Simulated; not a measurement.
System: Sr2TaGaO6 (I4/m).

The structure is tetragonal, space group I4/m (No. 87). The conventional cell has a = 5.575 Å, b = 5.575 Å, c = 7.895 Å, α = 90.00°, β = 90.00°, γ = 90.00°. Nearest to Sr lie 12 O at 2.70 to 2.89 Å. Ta has 6 O at 1.97 to 1.98 Å nearest. Nearest to Ga lie 6 O at 1.97 to 1.98 Å. Nearest to O lie 1 Ga at 1.97 Å and 1 Ta at 1.97 Å and 4 Sr at 2.79 Å. Nearest to O lie 1 Ga at 1.98 Å and 1 Ta at 1.98 Å and 4 Sr at 2.70 to 2.89 Å. Farther neighbours and most contacts between anions are not listed.

```yaml
crystal:
  lattice:
    - [-2.78769, 2.78769, 3.94745]
    - [2.78769, -2.78769, 3.94745]
    - [2.78769, 2.78769, -3.94745]
  atoms:
    - { symbol: Sr, position: [0.75000, 0.25000, 0.50000] }
    - { symbol: Sr, position: [0.25000, 0.75000, 0.50000] }
    - { symbol: Ta, position: [0.50000, 0.50000, 0.00000] }
    - { symbol: Ga, position: [0.00000, 0.00000, 0.00000] }
    - { symbol: O, position: [0.24990, 0.24990, 0.00000] }
    - { symbol: O, position: [0.75010, 0.75010, 0.00000] }
    - { symbol: O, position: [0.23270, 0.26710, 0.49980] }
    - { symbol: O, position: [0.26710, 0.76730, 0.03440] }
    - { symbol: O, position: [0.76730, 0.73290, 0.50020] }
    - { symbol: O, position: [0.73290, 0.23270, 0.96560] }
```

The cell and positions come from the Crystallography Open Database and are kept as given unless a step says otherwise. Spin-orbit coupling is left out unless a run names it.

Gaps computed with an electronic-structure code without a self-energy: LDA 3.98 eV and HSE06+SOC 5.55 eV.

**Question.** What gap should G0W0 on LDA give (4×4×4 mesh, 2063 empty bands, screening to 380 eV, hard PAW files)?

About 5.98 eV: on its mesh the run moves the gap from 3.98 eV by +2.00 eV. Bands and cutoff are finite, so the gap is not at the basis limit. The miss can reach some tenths of an eV and take either sign; the mesh is an error of its own. The many-body steps are scalar-relativistic: spin-orbit coupling is not in them.

What the underlying runs cost (Sr2TaGaO6, 10 atoms), all on 1 × NVIDIA H100 80GB HBM3 (shared by up to 3 runs) with 4 threads of AMD EPYC 7R13 (Zen 3), shared host:

| run | level | k-mesh | cutoff | empty bands | screening cutoff | frequencies | wall time |
| --- | --- | --- | --- | --- | --- | --- | --- |
| SCF and bands | LDA | 6×6×6 | 420 eV | – | – | – | 11 s |
| G0W0 | LDA | 4×4×4 | 1020 eV | 2063 | 380 eV | contour deformation | 8.5 min |
| SCF and bands | HSE06, spin-orbit | 4×4×4 | 420 eV | – | – | – | 79 s |

[Paths, hosts, dates, memory and timing lines, banners, echoed tables and standing remarks are left out of the program output.]

[Logs are printed without paths, hosts, clocks, repeated set-up lines and the standing remarks that a program may print on its own settings, such as how far it seeks lower states.]

[Runs of the session that timed out or met a known fault of the program may be left out.]

[Cells called generated may have been cut or substituted from an entry of the Crystallography Open Database or the Materials Project.]

[Hosts, paths, dates, database ids (printed as entryN), source tags and the programs' standing remarks are cut or masked in the printed files.]
